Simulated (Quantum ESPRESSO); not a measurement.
# The valence band of H3CF as photoemission sees it, part 7 of 8

Wanted: projected DOS of H3CF, weighted into photoemission and X-ray emission spectra, at several levels of theory.

Quantum ESPRESSO 7.5; DFT, PBE, plane waves, ultrasoft GBRV pseudopotentials, scalar-relativistic (the session's first sound run).

So far. Step 5 (The base run: bands): At this level the gap is 7.23 eV on the path. Step 6 (With LDA: self-consistent run): At this level the gap is 6.74 eV on the k-mesh of the self-consistent run, which can miss the band edges.

**8. Projected DOS and spectra**

Level of this step: DFT, LDA, plane waves, ultrasoft GBRV pseudopotentials, scalar-relativistic (Quantum ESPRESSO).

projwfc.x splits the states by atom and shell, which the spectra need, since each shell has its own cross section.

Contents of projwfc.in:

```
&projwfc
  prefix = 'pes'
  outdir = './tmp'
  filpdos = 'pes'
  ngauss = 0
  degauss = 0.00735
  DeltaE = 0.05
  Emin = -27.32
  Emax = 14.68
/
```

Started as:

```sh
OMP_NUM_THREADS=1 mpirun -n 4 projwfc.x -nk 4 -in projwfc.in > projwfc.out
```

The log of the run:

```text
[banner, memory and clock lines left out]
Program PROJWFC v.7.5 starts

          URL

     ./tmp/pes.save/

     IMPORTANT: XC functional enforced from input :
     Exchange-correlation= PZ
                           (   1   1   0   0   0   0   0)
     Any further DFT definition will be discarded
     Please, verify this is what you really want

     G-vector sticks info

     Gaussian broadening (read from input): ngauss,degauss=   0    0.007350

     Calling projwave ....

  Problem Sizes
  natomwfc =           44
  nbnd     =           68
  nkstot   =          128
  npwx     =         5436
  nkb      =           88

     Atomic states used for projection
     (read from pseudopotential files):

     state #   1: atom   1 (F  ), wfc  1 (l=0 m= 1)
     state #   2: atom   1 (F  ), wfc  2 (l=1 m= 1)
     state #   3: atom   1 (F  ), wfc  2 (l=1 m= 2)
     state #   4: atom   1 (F  ), wfc  2 (l=1 m= 3)
     state #   5: atom   2 (F  ), wfc  1 (l=0 m= 1)
     state #   6: atom   2 (F  ), wfc  2 (l=1 m= 1)
     state #   7: atom   2 (F  ), wfc  2 (l=1 m= 2)
     state #   8: atom   2 (F  ), wfc  2 (l=1 m= 3)
     state #   9: atom   3 (F  ), wfc  1 (l=0 m= 1)
     state #  10: atom   3 (F  ), wfc  2 (l=1 m= 1)
     state #  11: atom   3 (F  ), wfc  2 (l=1 m= 2)
     state #  12: atom   3 (F  ), wfc  2 (l=1 m= 3)
     state #  13: atom   4 (F  ), wfc  1 (l=0 m= 1)
     state #  14: atom   4 (F  ), wfc  2 (l=1 m= 1)
     state #  15: atom   4 (F  ), wfc  2 (l=1 m= 2)
     state #  16: atom   4 (F  ), wfc  2 (l=1 m= 3)
     state #  17: atom   5 (C  ), wfc  1 (l=0 m= 1)
     state #  18: atom   5 (C  ), wfc  2 (l=1 m= 1)
     state #  19: atom   5 (C  ), wfc  2 (l=1 m= 2)
     state #  20: atom   5 (C  ), wfc  2 (l=1 m= 3)
     state #  21: atom   6 (C  ), wfc  1 (l=0 m= 1)
     state #  22: atom   6 (C  ), wfc  2 (l=1 m= 1)
     state #  23: atom   6 (C  ), wfc  2 (l=1 m= 2)
     state #  24: atom   6 (C  ), wfc  2 (l=1 m= 3)
     state #  25: atom   7 (C  ), wfc  1 (l=0 m= 1)
     state #  26: atom   7 (C  ), wfc  2 (l=1 m= 1)
     state #  27: atom   7 (C  ), wfc  2 (l=1 m= 2)
     state #  28: atom   7 (C  ), wfc  2 (l=1 m= 3)
     state #  29: atom   8 (C  ), wfc  1 (l=0 m= 1)
     state #  30: atom   8 (C  ), wfc  2 (l=1 m= 1)
     state #  31: atom   8 (C  ), wfc  2 (l=1 m= 2)
     state #  32: atom   8 (C  ), wfc  2 (l=1 m= 3)
     state #  33: atom   9 (H  ), wfc  1 (l=0 m= 1)
     state #  34: atom  10 (H  ), wfc  1 (l=0 m= 1)
     state #  35: atom  11 (H  ), wfc  1 (l=0 m= 1)
     state #  36: atom  12 (H  ), wfc  1 (l=0 m= 1)
     state #  37: atom  13 (H  ), wfc  1 (l=0 m= 1)
     state #  38: atom  14 (H  ), wfc  1 (l=0 m= 1)
     state #  39: atom  15 (H  ), wfc  1 (l=0 m= 1)
     state #  40: atom  16 (H  ), wfc  1 (l=0 m= 1)
     state #  41: atom  17 (H  ), wfc  1 (l=0 m= 1)
     state #  42: atom  18 (H  ), wfc  1 (l=0 m= 1)
     state #  43: atom  19 (H  ), wfc  1 (l=0 m= 1)
     state #  44: atom  20 (H  ), wfc  1 (l=0 m= 1)

 k =   0.0000000000  0.0000000000  0.0000000000
==== e(   1) =   -24.93655 eV ====
     psi = 0.196*[#   1]+0.196*[#   5]+0.196*[#   9]+0.196*[#  13]+0.017*[#  17]
          +0.017*[#  21]+0.017*[#  25]+0.017*[#  29]+0.014*[#  20]+0.014*[#  24]
          +0.014*[#  28]+0.014*[#  32]+0.004*[#  33]+0.004*[#  34]+0.004*[#  35]
          +0.004*[#  36]+0.004*[#  19]+0.004*[#  23]+0.004*[#  27]+0.004*[#  31]
          +0.004*[#  41]+0.004*[#  42]+0.004*[#  43]+0.004*[#  44]+0.004*[#   4]
          +0.004*[#   8]+0.004*[#  12]+0.004*[#  16]+0.004*[#  37]+0.004*[#  38]
          +0.004*[#  39]+0.004*[#  40]+0.001*[#   3]+0.001*[#   7]+0.001*[#  11]
          +0.001*[#  15]
    |psi|^2 = 0.997
==== e(   2) =   -24.90953 eV ====
     psi = 0.197*[#   1]+0.197*[#   5]+0.197*[#   9]+0.197*[#  13]+0.019*[#  20]
          +0.019*[#  24]+0.019*[#  28]+0.019*[#  32]+0.017*[#  17]+0.017*[#  21]
          +0.017*[#  25]+0.017*[#  29]+0.005*[#  19]+0.005*[#  23]+0.005*[#  27]
          +0.005*[#  31]+0.004*[#   4]+0.004*[#   8]+0.004*[#  12]+0.004*[#  16]
          +0.002*[#  41]+0.002*[#  42]+0.002*[#  43]+0.002*[#  44]+0.002*[#  37]
          +0.002*[#  38]+0.002*[#  39]+0.002*[#  40]+0.001*[#   3]+0.001*[#   7]
          +0.001*[#  11]+0.001*[#  15]
    |psi|^2 = 0.997
==== e(   3) =   -24.87862 eV ====
     psi = 0.202*[#   1]+0.202*[#   5]+0.202*[#   9]+0.202*[#  13]+0.018*[#  17]
          +0.018*[#  21]+0.018*[#  25]+0.018*[#  29]+0.014*[#  20]+0.014*[#  24]
          +0.014*[#  28]+0.014*[#  32]+0.004*[#  19]+0.004*[#  23]+0.004*[#  27]
          +0.004*[#  31]+0.004*[#   4]+0.004*[#   8]+0.004*[#  12]+0.004*[#  16]
          +0.003*[#  33]+0.003*[#  34]+0.003*[#  35]+0.003*[#  36]+0.002*[#  37]
          +0.002*[#  38]+0.002*[#  39]+0.002*[#  40]+0.002*[#  41]+0.002*[#  42]
[...]
+0.001*[#  15]
    |psi|^2 = 0.998
==== e(   4) =   -24.86338 eV ====
     psi = 0.201*[#   1]+0.201*[#   5]+0.201*[#   9]+0.201*[#  13]+0.019*[#  20]
[...]
+0.001*[#   3]+0.001*[#   7]+0.001*[#  11]+0.001*[#  15]
    |psi|^2 = 0.998
==== e(   5) =   -12.68305 eV ====
     psi = 0.103*[#  17]+0.103*[#  21]+0.103*[#  25]+0.103*[#  29]+0.030*[#   4]
[...]
+0.001*[#  14]
    |psi|^2 = 0.985
==== e(   6) =   -12.42284 eV ====
     psi = 0.105*[#  17]+0.105*[#  21]+0.105*[#  25]+0.105*[#  29]+0.031*[#   4]
[...]
+0.006*[#  28]+0.006*[#  32]
    |psi|^2 = 0.985
==== e(   7) =   -12.29816 eV ====
     psi = 0.111*[#  17]+0.111*[#  21]+0.111*[#  25]+0.111*[#  29]+0.027*[#   1]
[...]
|psi|^2 = 0.975
==== e(   8) =   -12.17657 eV ====
     psi = 0.106*[#  17]+0.106*[#  21]+0.106*[#  25]+0.106*[#  29]+0.026*[#   4]
[...]
+0.002*[#  14]
    |psi|^2 = 0.985
==== e(   9) =    -7.94220 eV ====
     psi = 0.117*[#   4]+0.117*[#   8]+0.117*[#  12]+0.117*[#  16]+0.038*[#  20]
[...]
|psi|^2 = 0.992
==== e(  10) =    -7.80294 eV ====
     psi = 0.097*[#  18]+0.097*[#  22]+0.097*[#  26]+0.097*[#  30]+0.084*[#   2]
[...]
+0.001*[#  11]+0.001*[#  15]
    |psi|^2 = 0.978
==== e(  11) =    -7.55863 eV ====
     psi = 0.105*[#   4]+0.105*[#   8]+0.105*[#  12]+0.105*[#  16]+0.031*[#   3]
[...]
|psi|^2 = 0.991
==== e(  12) =    -7.28304 eV ====
     psi = 0.095*[#   2]+0.095*[#   6]+0.095*[#  10]+0.095*[#  14]+0.074*[#  18]
[...]
|psi|^2 = 0.991
==== e(  13) =    -7.11863 eV ====
     psi = 0.095*[#   4]+0.095*[#   8]+0.095*[#  12]+0.095*[#  16]+0.048*[#   3]
[...]
|psi|^2 = 0.986
==== e(  14) =    -6.99686 eV ====
[...]
+0.001*[#  26]+0.001*[#  30]
[...]
+0.001*[#  34]+0.001*[#  35]+0.001*[#  36]
[...]
+0.004*[#  42]+0.004*[#  43]+0.004*[#  44]
[...]
+0.002*[#  24]+0.002*[#  28]+0.002*[#  32]
[...]
+0.009*[#  40]
[...]
+0.003*[#  28]+0.003*[#  32]
[...]
+0.003*[#  38]+0.003*[#  39]+0.003*[#  40]
[...]
+0.007*[#  30]
[...]
+0.002*[#  10]+0.002*[#  14]
[...]
+0.005*[#  28]+0.005*[#  32]
[...]
+0.003*[#  20]+0.003*[#  24]+0.003*[#  28]+0.003*[#  32]
[...]
+0.001*[#  26]+0.001*[#  30]
[...]
+0.002*[#  36]
[...]
+0.001*[#  31]
[...]
+0.001*[#  13]
[...]
+0.003*[#  36]
[...]
+0.001*[#  13]
[...]
+0.004*[#  40]
[...]
+0.001*[#  39]+0.001*[#  40]
[...]
+0.002*[#  33]+0.002*[#  34]+0.002*[#  35]+0.002*[#  36]
[...]
+0.003*[#   5]+0.003*[#   9]+0.003*[#  13]
[...]
+0.001*[#  18]+0.001*[#  22]+0.001*[#  26]+0.001*[#  30]
[...]
+0.001*[#  14]
[...]
+0.001*[#  13]
[...]
+0.003*[#  32]
[...]
+0.001*[#  17]+0.001*[#  21]+0.001*[#  25]+0.001*[#  29]
[...]
+0.001*[#   6]+0.001*[#  10]+0.001*[#  14]
[...]
+0.003*[#   8]+0.003*[#  12]+0.003*[#  16]
[...]
+0.006*[#  31]
[...]
+0.002*[#  24]+0.002*[#  28]+0.002*[#  32]
[...]
+0.001*[#   6]+0.001*[#  10]+0.001*[#  14]
[...]
+0.001*[#  17]+0.001*[#  21]+0.001*[#  25]+0.001*[#  29]
[...]
+0.001*[#   6]+0.001*[#  10]+0.001*[#  14]
[...]
+0.001*[#  28]+0.001*[#  32]
[...]
+0.001*[#   3]+0.001*[#   7]+0.001*[#  11]+0.001*[#  15]
[...]
+0.002*[#  34]+0.002*[#  35]+0.002*[#  36]
[...]
+0.004*[#  29]+0.004*[#  30]
[...]
k =   0.0000000000  0.0000000000  0.1047516859
[...]
+0.001*[#  11]+0.001*[#  15]
[...]
+0.001*[#   3]+0.001*[#   7]+0.001*[#  11]+0.001*[#  15]
[...]
+0.006*[#  28]+0.006*[#  32]
[...]
+0.003*[#  17]+0.003*[#  21]+0.003*[#  25]+0.003*[#  29]
[...]
+0.002*[#  18]+0.002*[#  22]+0.002*[#  26]+0.002*[#  30]
[...]
+0.001*[#  19]+0.001*[#  23]+0.001*[#  27]+0.001*[#  31]
[...]
+0.001*[#  38]+0.001*[#  39]+0.001*[#  40]
[...]
+0.002*[#  24]+0.002*[#  28]+0.002*[#  32]
[...]
+0.002*[#  19]+0.002*[#  23]+0.002*[#  27]+0.002*[#  31]
[...]
+0.002*[#   2]+0.002*[#   6]+0.002*[#  10]+0.002*[#  14]
[...]
+0.001*[#   3]+0.001*[#   7]+0.001*[#  11]+0.001*[#  15]
[...]
+0.003*[#   8]+0.003*[#  12]+0.003*[#  16]
[...]
+0.001*[#  22]+0.001*[#  26]+0.001*[#  30]
[...]
+0.003*[#  20]+0.003*[#  24]+0.003*[#  28]+0.003*[#  32]
[...]
+0.001*[#  22]+0.001*[#  26]+0.001*[#  30]
[...]
+0.001*[#  42]+0.001*[#  43]+0.001*[#  44]
[...]
k =   0.0000000000  0.0000000000  0.2095033717
[...]
+0.001*[#  43]+0.001*[#  44]
[...]
+0.006*[#  28]+0.006*[#  32]
[...]
+0.001*[#  10]+0.001*[#  14]
[...]
+0.002*[#  34]+0.002*[#  35]+0.002*[#  36]
[...]
+0.001*[#   2]+0.001*[#   6]+0.001*[#  10]+0.001*[#  14]
[...]
psi = 0.049*[#
[... cut ...]
0.004*[#  20]+0.004*[#  24]+0.004*[#  28]
[...]
+0.002*[#  39]+0.002*[#  40]
[...]
+0.002*[#  30]+0.002*[#  32]
[...]
+0.002*[#  30]+0.002*[#  32]
[...]
+0.001*[#  14]
[...]
+0.001*[#  14]
[...]
+0.001*[#  12]+0.001*[#  16]
[...]
+0.001*[#  12]+0.001*[#  16]
[...]
+0.001*[#  15]
[...]
+0.001*[#  15]
[...]
+0.002*[#  22]+0.002*[#  26]+0.002*[#  30]
[...]
+0.002*[#  22]+0.002*[#  26]+0.002*[#  30]
[...]
+0.001*[#  19]+0.001*[#  23]+0.001*[#  27]+0.001*[#  31]
[...]
+0.001*[#  19]+0.001*[#  23]+0.001*[#  27]+0.001*[#  31]
[...]
+0.001*[#  24]+0.001*[#  28]+0.001*[#  32]
[...]
+0.001*[#  24]+0.001*[#  28]+0.001*[#  32]
[...]
+0.002*[#  19]+0.002*[#  23]+0.002*[#  27]+0.002*[#  31]
[...]
+0.002*[#  19]+0.002*[#  23]+0.002*[#  27]+0.002*[#  31]
[...]
+0.001*[#  20]+0.001*[#  24]+0.001*[#  28]+0.001*[#  32]
[...]
+0.001*[#  20]+0.001*[#  24]+0.001*[#  28]+0.001*[#  32]
[...]
k =  -0.5000000000 -0.2639057356  0.0000863304
[...]
+0.001*[#  44]
[...]
+0.001*[#  44]
    |psi|^2 = 0.997
==== e(   3) =   -24.87629 eV ====
     psi = 0.201*[#   1]+0.201*[#   5]+0.201*[#   9]+0.201*[#  13]+0.017*[#  17]
[...]
+0.001*[#  40]
    |psi|^2 = 0.997
==== e(   4) =   -24.87629 eV ====
     psi = 0.201*[#   1]+0.201*[#   5]+0.201*[#   9]+0.201*[#  13]+0.017*[#  17]
[...]
+0.001*[#  40]
    |psi|^2 = 0.997
==== e(   5) =   -12.38126 eV ====
     psi = 0.105*[#  17]+0.105*[#  21]+0.105*[#  25]+0.105*[#  29]+0.027*[#   4]
[...]
|psi|^2 = 0.985
==== e(   6) =   -12.38126 eV ====
     psi = 0.105*[#  17]+0.105*[#  21]+0.105*[#  25]+0.105*[#  29]+0.027*[#   4]
[...]
|psi|^2 = 0.985
==== e(   7) =   -12.30393 eV ====
     psi = 0.105*[#  17]+0.105*[#  21]+0.105*[#  25]+0.105*[#  29]+0.029*[#   4]
[...]
|psi|^2 = 0.987
==== e(   8) =   -12.30393 eV ====
     psi = 0.105*[#  17]+0.105*[#  21]+0.105*[#  25]+0.105*[#  29]+0.029*[#   4]
[...]
|psi|^2 = 0.987
==== e(   9) =    -7.48060 eV ====
     psi = 0.098*[#   4]+0.098*[#   8]+0.098*[#  12]+0.098*[#  16]+0.044*[#  19]
          +0.044*[#  23]+0.044*[#  27]+0.044*[#  31]+0.022*[#  37]+0.022*[#  38]
          +0.022*[#  39]+0.022*[#  40]+0.021*[#   2]+0.021*[#   6]+0.021*[#  10]
          +0.021*[#  14]+0.019*[#  20]+0.019*[#  24]+0.019*[#  28]+0.019*[#  32]
          +0.009*[#  41]+0.009*[#  42]+0.009*[#  43]+0.009*[#  44]+0.009*[#   3]
          +0.009*[#   7]+0.009*[#  11]+0.009*[#  15]+0.007*[#  33]+0.007*[#  34]
          +0.007*[#  35]+0.007*[#  36]+0.007*[#  18]+0.007*[#  22]+0.007*[#  26]
          +0.007*[#  30]+0.006*[#   1]+0.006*[#   5]+0.006*[#   9]+0.006*[#  13]
          +0.004*[#  17]+0.004*[#  21]+0.004*[#  25]+0.004*[#  29]
    |psi|^2 = 0.985
==== e(  10) =    -7.48060 eV ====
     psi = 0.098*[#   4]+0.098*[#   8]+0.098*[#  12]+0.098*[#  16]+0.044*[#  19]
          +0.044*[#  23]+0.044*[#  27]+0.044*[#  31]+0.022*[#  37]+0.022*[#  38]
```

The job ended after 4.3 s (4 MPI ranks of Intel Xeon Platinum 8488C (Sapphire Rapids), shared host; 18 s of CPU time).

Numbers from this step:

```yaml
gap_from_the_dos_mesh: 6.753 eV
share_of_occupied_states_in_no_projected_shell: 0.0116 of the occupied states in the window
```

Simulated valence spectra by photon energy, shown to 13 eV, since a deeper line would dwarf them at some energies; the 100 % can be that line's tail at the edge; this run's widths, added to any smearing of the DOS itself: Gaussian 0.35 eV, Lorentzian 0.05 eV. Intensity against binding energy, zero at the valence-band maximum; values in % of the maximum within 13 eV:

| binding energy (eV) | 21.2 eV | 60 eV | 900 eV | 1486.7 eV | 9251.7 eV |
| --- | --- | --- | --- | --- | --- |
| -1.0 | 0.383 | 0.383 | 0.151 | 0.0954 | 0.0271 |
| -0.5 | 1.20 | 1.22 | 0.462 | 0.283 | 0.0606 |
| 0.0 | 41.6 | 42.9 | 15.9 | 9.56 | 1.65 |
| 0.5 | 84.5 | 85.0 | 31.7 | 19.1 | 3.53 |
| 1.0 | 18.1 | 18.3 | 6.87 | 4.14 | 0.750 |
| 1.5 | 1.03 | 1.02 | 0.396 | 0.248 | 0.0658 |
| 2.0 | 0.534 | 0.494 | 0.204 | 0.136 | 0.0531 |
| 2.5 | 0.662 | 0.575 | 0.240 | 0.164 | 0.0721 |
| 3.0 | 2.44 | 1.97 | 0.747 | 0.488 | 0.175 |
| 3.5 | 66.8 | 52.8 | 19.0 | 12.0 | 3.52 |
| 4.0 | 86.8 | 73.0 | 31.5 | 22.2 | 11.2 |
| 4.5 | 64.0 | 59.0 | 29.7 | 22.3 | 13.9 |
| 5.0 | 18.9 | 17.9 | 8.87 | 6.57 | 3.99 |
| 5.5 | 0.860 | 0.787 | 0.402 | 0.303 | 0.191 |
| 6.0 | 0.359 | 0.322 | 0.184 | 0.146 | 0.102 |
| 6.5 | 0.228 | 0.203 | 0.140 | 0.118 | 0.0922 |
| 7.0 | 0.175 | 0.155 | 0.138 | 0.123 | 0.107 |
| 7.5 | 0.163 | 0.143 | 0.171 | 0.160 | 0.149 |
| 8.0 | 0.196 | 0.171 | 0.274 | 0.266 | 0.258 |
| 8.5 | 0.390 | 0.336 | 0.679 | 0.673 | 0.667 |
| 9.0 | 8.91 | 7.67 | 17.8 | 17.8 | 17.8 |
| 9.5 | 44.3 | 37.5 | 85.0 | 84.9 | 84.7 |
| 10.0 | 1.82 | 1.51 | 3.29 | 3.28 | 3.25 |
| 10.5 | 0.238 | 0.204 | 0.422 | 0.420 | 0.417 |
| 11.0 | 0.117 | 0.102 | 0.200 | 0.199 | 0.198 |
| 11.5 | - | 0.0660 | 0.125 | 0.123 | 0.124 |
| 12.0 | - | 0.0483 | 0.0899 | 0.0891 | 0.0902 |
| 12.5 | - | 0.0380 | 0.0716 | 0.0712 | 0.0731 |

Maxima picked by a test of local sharpness, so broad peaks and shoulders can be missing; peaks within 0.45 eV of a curve's cut are left out. Valence peaks, by row:

| photon energy (eV) | binding energy (eV) | height (% of the maximum within 13 eV) | main shell | its share (%) |
| --- | --- | --- | --- | --- |
| 21.2 | 9.415 | 51.49 | H 1s | 56.2 |
| 21.2 | 3.765 | 100 | C 2p | 54.24 |
| 21.2 | 0.3155 | 98.5 | F 2p | 39.81 |
| 60 | 9.415 | 43.76 | C 2s | 45.5 |
| 60 | 3.765 | 80.4 | F 2p | 75.21 |
| 60 | 0.3155 | 100 | F 2p | 86.35 |
| 900 | 9.365 | 100 | C 2s | 51.61 |
| 900 | 4.265 | 34.51 | F 2p | 65.1 |
| 900 | 0.3155 | 37.26 | F 2p | 94.23 |
| 1487 | 9.365 | 100 | C 2s | 50.38 |
| 1487 | 4.315 | 25.65 | F 2p | 51.24 |
| 1487 | 0.3155 | 22.46 | F 2p | 92.68 |
| 9252 | 9.365 | 100 | F 2s | 55.43 |
| 9252 | 4.315 | 15.81 | F 2s | 78.46 |
| 9252 | 0.3655 | 4.099 | F 2p | 71.77 |

Spectra as before, but with a recipe of its own (widths, and in some runs the light), which changes peak heights and what is resolved: Gaussian 0.35 eV, Lorentzian 0.05 eV plus 0 times the binding energy, linear light, analyser at 0°, Fermi edge at 77 K; some photon energies differ too.

The two runs compared:

| quantity | this run | base run | difference |
| --- | --- | --- | --- |
| gap from the DOS mesh (eV) | 6.753 | 7.19 | -0.437 |

The two runs differ clearly in the gap from the DOS mesh: 6.75 eV against 7.19 eV.

(Continued in part 8 of 8.)

[Logs are printed without paths, hosts, clocks, repeated set-up lines and the standing remarks that a program may print on its own settings, such as how far it seeks lower states.]

[Hosts, paths, dates, database ids (printed as entryN), source tags and the programs' standing remarks are cut or masked in the printed files.]

[Maps of the electrostatic potential energy from the unnamed code leave out the sawtooth potential of an applied field or a dipole correction, so their vacuum need not be flat; work functions include it.]

[Peak lists hold at most the 14 tallest peaks of each spectrum; further lines can be left out.]
